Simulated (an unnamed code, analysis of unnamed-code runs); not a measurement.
# A defect in a sheet: Si_P in monolayer P, part 2 of 3

We look for the structure, spin, formation energy and gap states of neutral Si_P in monolayer P. Model: a cell of 48 host atoms with 1 P taken out and 1 Si put in.

unnamed code; plane-wave PAW DFT, LDA; supercells relaxed in a periodic cell with vacuum, the primitive cell and the final single points with the Coulomb interaction cut along the normal.

So far. Step 4 (Band edges against the vacuum level): The band edges were searched for over the zone, on the density of this mesh. The valence top lies 5.01 eV and the conduction bottom 4.46 eV below the vacuum level: a gap of 0.55 eV.

### Step 5. Relaxing the neutral defect

Level of this step: plane-wave PAW DFT, LDA, fully periodic cell with vacuum; relaxation of a defect in a monolayer at fixed charge, a uniform background where charged (unnamed code).

Atoms start from random displacements, so no symmetry is imposed. The relaxation runs in a plain periodic cell, 16 Å high against 31 Å with the cut-off, with 14 Å between the perfect sheet and its image; that is cheaper, but a defect with a dipole feels the field of its images there. The electron count is odd, and the moment is held at 1 μB.

Input file q0_M1.relax/input.yaml:

```yaml
crystal:
  lattice:
    - [13.09376778, 0.0, 0.0]
    - [0.0, 13.06128292, 0.0]
    - [0.0, 0.0, 16.0]
  atoms:
    - { symbol: P, position: [0.0, 2.587e-05, 0.56602844] }
    - { symbol: P, position: [0.0, 0.0537608, 0.43397156] }
    - { symbol: P, position: [0.125, 0.22042747, 0.56602844] }
    - { symbol: P, position: [0.125, 0.16669253, 0.43397156] }
    - { symbol: P, position: [0.0, 0.3333592, 0.56602844] }
    - { symbol: P, position: [0.0, 0.38709413, 0.43397156] }
    - { symbol: P, position: [0.125, 0.5537608, 0.56602844] }
    - { symbol: P, position: [0.125, 0.50002587, 0.43397156] }
    - { symbol: P, position: [0.0, 0.66669253, 0.56602844] }
    - { symbol: P, position: [0.0, 0.72042747, 0.43397156] }
    - { symbol: P, position: [0.125, 0.88709413, 0.56602844] }
    - { symbol: P, position: [0.125, 0.8333592, 0.43397156] }
    - { symbol: P, position: [0.25, 2.587e-05, 0.56602844] }
    - { symbol: P, position: [0.25, 0.0537608, 0.43397156] }
    - { symbol: P, position: [0.375, 0.22042747, 0.56602844] }
    - { symbol: P, position: [0.375, 0.16669253, 0.43397156] }
    - { symbol: P, position: [0.25, 0.3333592, 0.56602844] }
    - { symbol: P, position: [0.25, 0.38709413, 0.43397156] }
    - { symbol: P, position: [0.375, 0.5537608, 0.56602844] }
    - { symbol: P, position: [0.375, 0.50002587, 0.43397156] }
    - { symbol: P, position: [0.25, 0.66669253, 0.56602844] }
    - { symbol: P, position: [0.25, 0.72042747, 0.43397156] }
    - { symbol: P, position: [0.375, 0.88709413, 0.56602844] }
    - { symbol: P, position: [0.375, 0.8333592, 0.43397156] }
    - { symbol: P, position: [0.5, 2.587e-05, 0.56602844] }
    - { symbol: P, position: [0.5, 0.0537608, 0.43397156] }
    - { symbol: P, position: [0.625, 0.22042747, 0.56602844] }
    - { symbol: P, position: [0.625, 0.16669253, 0.43397156] }
    - { symbol: P, position: [0.5, 0.3333592, 0.56602844] }
    - { symbol: Si, position: [0.5, 0.38709413, 0.43397156] }
    - { symbol: P, position: [0.625, 0.5537608, 0.56602844] }
    - { symbol: P, position: [0.625, 0.50002587, 0.43397156] }
    - { symbol: P, position: [0.5, 0.66669253, 0.56602844] }
    - { symbol: P, position: [0.5, 0.72042747, 0.43397156] }
    - { symbol: P, position: [0.625, 0.88709413, 0.56602844] }
    - { symbol: P, position: [0.625, 0.8333592, 0.43397156] }
    - { symbol: P, position: [0.75, 2.587e-05, 0.56602844] }
    - { symbol: P, position: [0.75, 0.0537608, 0.43397156] }
    - { symbol: P, position: [0.875, 0.22042747, 0.56602844] }
    - { symbol: P, position: [0.875, 0.16669253, 0.43397156] }
    - { symbol: P, position: [0.75, 0.3333592, 0.56602844] }
    - { symbol: P, position: [0.75, 0.38709413, 0.43397156] }
    - { symbol: P, position: [0.875, 0.5537608, 0.56602844] }
    - { symbol: P, position: [0.875, 0.50002587, 0.43397156] }
    - { symbol: P, position: [0.75, 0.66669253, 0.56602844] }
    - { symbol: P, position: [0.75, 0.72042747, 0.43397156] }
    - { symbol: P, position: [0.875, 0.88709413, 0.56602844] }
    - { symbol: P, position: [0.875, 0.8333592, 0.43397156] }
basis:
  ecutwfc: 420
  xc_grid: 2
hamiltonian:
  xc: lda
kpoints:
  mp_grid: { grid: [2, 2, 1] }
magnetization:
  spin_polarized: true
  initial_magnetization: 1
  spin_locking: { lock_magnetization: hard }
scf:
  occupations: { method: fixed }
  max_iter: 60
output:
  forces: true
relax:
  f_tol: 0.02
  max_steps: 80
  random_displacement: { amplitude: 0.03, seed: 6066 }
```

Run with:

```bash
dft run input.yaml --threads 4 --pin off --max-ram 15073MiB --backend cpu --events-out ev --progress --plain --runs-dir out
```

Numbers of over 12 decimals in the logs are rounded to 6 here.

Output:

```text
[...]
Crystal: 48 atoms, lattice volume = 2736.342 Å³
Basis set: ecut = 420 eV, 53497 PW (Γ), exchange–correlation on 180×180×216 points (8 copies of the dense FFT grid, shifted against one another)
Bands: 168, of which v1, the nominal top of the filled ones, is band 120 counted from 1 (119 counted from 0)
Symmetry: 1 space group operations
k-points: 4
[...]
Starting moments: Σ|m| = 1 μB on 48 of 48 sites
[...]
SCF iter   1: F=—  HF=-34727.246551 eV  |F-HF|=—  |Δ(HF+E_count)|=         —  Δρ=1.16e-2 (↑1.16e-2 ↓1.15e-2)  dr2=1.24e1  dr2_m=2.22e-2  M=1.000 μB ∫|m|=1.002 μB  β_m=0.30  ethr=3.10e-3  ⟨swp⟩=5.8  Hψ=5619  notcnv=0  defer=348
[...]
spin=Collinear: Resta preconditioning applied to the charge; magnetization (m = ρ↑ − ρ↓) channel mixes plain (no charge-response kernel on spin).
SCF iter   2: F=—  HF=-34724.908713 eV  |F-HF|=—  |Δ(HF+E_count)|=    2.34e0  Δρ=8.23e-3 (↑8.23e-3 ↓8.23e-3)  dr2=5.84e0  dr2_m=1.47e-2  M=1.000 μB ∫|m|=1.003 μB  β_m=0.62  ethr=3.10e-3  ⟨swp⟩=1.4  Hψ=1411  notcnv=0  defer=342
[...]
SCF iter  11: F=-34723.126565 eV  HF=-34723.126566 eV  |F-HF|=1.05e-6  |Δ(HF+E_count)|=   6.27e-7  Δρ=1.61e-6 (↑1.56e-6 ↓1.61e-6)  dr2=1.39e-6  dr2_m=1.57e-9  M=1.000 μB ∫|m|=1.029 μB  ethr=1.93e-9  ⟨swp⟩=4.0  Hψ=3266  notcnv=0
SCF 1 converged in 11 iterations: F = -34723.126565 eV  dr2 = 1.39e-6
[...]
relax step   1: F+E_penalty+E_count = -34723.12656469 eV  Δ(F+E_penalty+E_count) = +0.000e0 eV  max|allowed force component| = 7.905e-1 eV/Å  Δτ_max = 0.0000 Å  (11 SCF iters, dr2 threshold 1.00e-5 eV, accepted)
[...]
relax step   2: F+E_penalty+E_count = -34723.39058148 eV  Δ(F+E_penalty+E_count) = -2.640e-1 eV  max|allowed force component| = 3.368e-1 eV/Å  Δτ_max = 0.1018 Å  (8 SCF iters, dr2 threshold 3.91e-5 eV, accepted)
relax step   3: F+E_penalty+E_count = -34723.51005244 eV  Δ(F+E_penalty+E_count) = -1.195e-1 eV  max|allowed force component| = 2.403e-1 eV/Å  Δτ_max = 0.1593 Å  (10 SCF iters, dr2 threshold 7.09e-6 eV, accepted)
relax step   4: F+E_penalty+E_count = -34723.47234350 eV  Δ(F+E_penalty+E_count) = +3.771e-2 eV  max|allowed force component| = 3.768e-1 eV/Å  Δτ_max = 0.2000 Å  (9 SCF iters, dr2 threshold 1.05e-5 eV, rejected (line search))
relax step   5: F+E_penalty+E_count = -34723.55546989 eV  Δ(F+E_penalty+E_count) = -4.542e-2 eV  max|allowed force component| = 7.178e-2 eV/Å  Δτ_max = 0.1000 Å  (11 SCF iters, accepted)
relax step   6: F+E_penalty+E_count = -34723.56397354 eV  Δ(F+E_penalty+E_count) = -8.504e-3 eV  max|allowed force component| = 6.371e-2 eV/Å  Δτ_max = 0.0658 Å  (10 SCF iters, dr2 threshold 4.60e-7 eV, accepted)
relax step   7: F+E_penalty+E_count = -34723.56573892 eV  Δ(F+E_penalty+E_count) = -1.765e-3 eV  max|allowed force component| = 3.752e-2 eV/Å  Δτ_max = 0.0176 Å  (9 SCF iters, accepted)
relax step   8: F+E_penalty+E_count = -34723.56631693 eV  Δ(F+E_penalty+E_count) = -5.780e-4 eV  max|allowed force component| = 2.463e-2 eV/Å  Δτ_max = 0.0110 Å  (8 SCF iters, dr2 threshold 4.88e-7 eV, accepted)
[...]
relax step   9: F+E_penalty+E_count = -34723.56650434 eV  Δ(F+E_penalty+E_count) = -1.874e-4 eV  max|allowed force component| = 1.788e-2 eV/Å  Δτ_max = 0.0126 Å  (7 SCF iters, accepted)
[...]
the band table was solved once a step of the walk had ended and its energy, with any forces and stress, was formed, with the checks that follow a solve (8846 applications of the Hamiltonian). They found nothing against the state; [...]
SCF converged after 7 iterations
Stability checked in part: among states of this total moment the steps that led to this state did not find it unstable. No probe was made; neither looks for a lower state of another moment (fixed_total_moment; see scf.lower_state_search)
Magnetization: 1.0000 μB (120.0000 up, 119.0000 down)
Absolute magnetization: 1.0495 μB (∫|ρ↑−ρ↓|, with the PAW one-centre terms)
[...]
Per-site moments (μB) at R_I (Å): [(0.00234615, 0.909711), (0.00217156, 0.908391), (0.000418059, 0.909328), [... 45 left out ...]
Free energy (F): -34723.566504 eV
[...]
Internal energy: -34723.566504 eV  (E = F + TS)
E sigma→0 (E₀):  -34723.566504 eV
Fermi energy:    -0.812074 (↑ -0.616264, ↓ -1.007885) eV
[...]
--- Forces (eV/Å), atoms counted from 1 ---
  atom   1  P      0.00068472    -0.00194989     0.00528637
  atom   2  P      0.00148764     0.00067276     0.00256191
  [... 12 atoms left out ...]
  atom  15  P      0.00882405    -0.00102265     0.00012365
  atom  16  P     -0.00083668    -0.00089417    -0.00457874
  [... 1 atom left out ...]
  atom  18  P     -0.01006392     0.00362391     0.00332017
  [... 1 atom left out ...]
  atom  20  P      0.01787657    -0.00968291    -0.00994104
  [... 6 atoms left out ...]
  atom  27  P     -0.00829235     0.00020590     0.00032167
  atom  28  P      0.00163916     0.00005883    -0.00434128
  atom  29  P      0.00089485     0.00709501    -0.01715764
  atom  30  Si    -0.00359070     0.01145708     0.01608911
  [... 1 atom left out ...]
  atom  32  P     -0.01500697    -0.00867031    -0.01166141
  [... 9 atoms left out ...]
  atom  42  P      0.00996809     0.00316080     0.00504000
  [... 6 atoms left out ...]
  max |Σ_I F_I| component: 1.29e-4 eV/Å
--- Band table (eV; the first three rows and the last of 8) ---
[...]
[... further k-points left out ...]
--- Relaxed structure (9 steps of the walk, 8 accepted, 0 SCFs on fresh bases) ---
  F+E_penalty+E_count = -34723.56650434 eV   max|allowed force component| = 1.788e-2 eV/Å
  atoms:
    - { symbol: P, position: [1.1046043736797916e-5, -0.003902, 0.564268] }
    - { symbol: P, position: [1.7948207531180038e-5, 0.058991, 0.435374] }
    [... 12 atoms left out ...]
    - { symbol: P, position: [0.372393, 0.218280, 0.580368] }
    - { symbol: P, position: [0.376037, 0.180852, 0.444862] }
    [... 1 atom left out ...]
    - { symbol: P, position: [0.246659, 0.378878, 0.443247] }
    [... 1 atom left out ...]
    - { symbol: P, position: [0.373071, 0.485814, 0.428661] }
    [... 6 atoms left out ...]
    - { symbol: P, position: [0.627637, 0.218258, 0.580380] }
    - { symbol: P, position: [0.623984, 0.180871, 0.444867] }
    - { symbol: P, position: [0.500018, 0.328960, 0.588034] }
    - { symbol: Si, position: [0.500052, 0.370799, 0.450660] }
    [... 1 atom left out ...]
    - { symbol: P, position: [0.626984, 0.485830, 0.428729] }
    [... 9 atoms left out ...]
    - { symbol: P, position: [0.753386, 0.378883, 0.443305] }
    [... 6 atoms left out ...]
```

It took 12 min on 4 threads of Arm Neoverse V1, shared host; peak memory 9.5 GiB.

In the next tables energies count from the displaced start, and moves from the positions in the input.

Relaxation path:

| step | energy less that of the first step (eV) | largest force component (eV/Å) |
| --- | --- | --- |
| 1 | 0.0000 | 0.7905 |
| 2 | -0.2640 | 0.3368 |
| 3 | -0.3835 | 0.2403 |
| 4 | -0.3458 | 0.3768 |
| 5 | -0.4289 | 0.0718 |
| 6 | -0.4374 | 0.0637 |
| 7 | -0.4392 | 0.0375 |
| 8 | -0.4398 | 0.0246 |
| 9 | -0.4399 | 0.0179 |

Relaxation step 4 was tried and not accepted.

The atoms that moved most (Å, from the sites as typed, ahead of the random displacement, the mean shift of all atoms taken out):

| atom | dx | dy | dz | length |
| --- | --- | --- | --- | --- |
| P29 | 0.000 | -0.055 | 0.349 | 0.353 |
| Si30 | 0.000 | -0.210 | 0.264 | 0.337 |
| P28 | -0.014 | 0.188 | 0.171 | 0.254 |
| P16 | 0.013 | 0.188 | 0.171 | 0.254 |
| P27 | 0.034 | -0.026 | 0.226 | 0.230 |
| P15 | -0.034 | -0.025 | 0.226 | 0.230 |
| P20 | -0.026 | -0.183 | -0.088 | 0.205 |
| P32 | 0.026 | -0.183 | -0.087 | 0.204 |

Neighbours of the ideal centre at the end:

| atom | distance (Å) |
| --- | --- |
| Si30 | 0.341 |
| P20 | 2.105 |
| P32 | 2.106 |
| P29 | 2.579 |
| P28 | 3.150 |
| P16 | 3.150 |
| P18 | 3.322 |
| P42 | 3.323 |
| P19 | 3.353 |
| P31 | 3.354 |

With the common shift of the atoms taken out, the largest displacement is 0.35 Å, and the sheet with its defect is 0.50 Å thicker than the perfect one.

(Part 2 of 3 ends here.)

[Logs are printed without paths, hosts, clocks, repeated set-up lines and the standing remarks that a program may print on its own settings, such as how far it seeks lower states.]

[Hosts, paths, dates, database ids (printed as entryN), source tags and the programs' standing remarks are cut or masked in the printed files.]

[Maps of the electrostatic potential energy from the unnamed code leave out the sawtooth potential of an applied field or a dipole correction, so their vacuum need not be flat.]
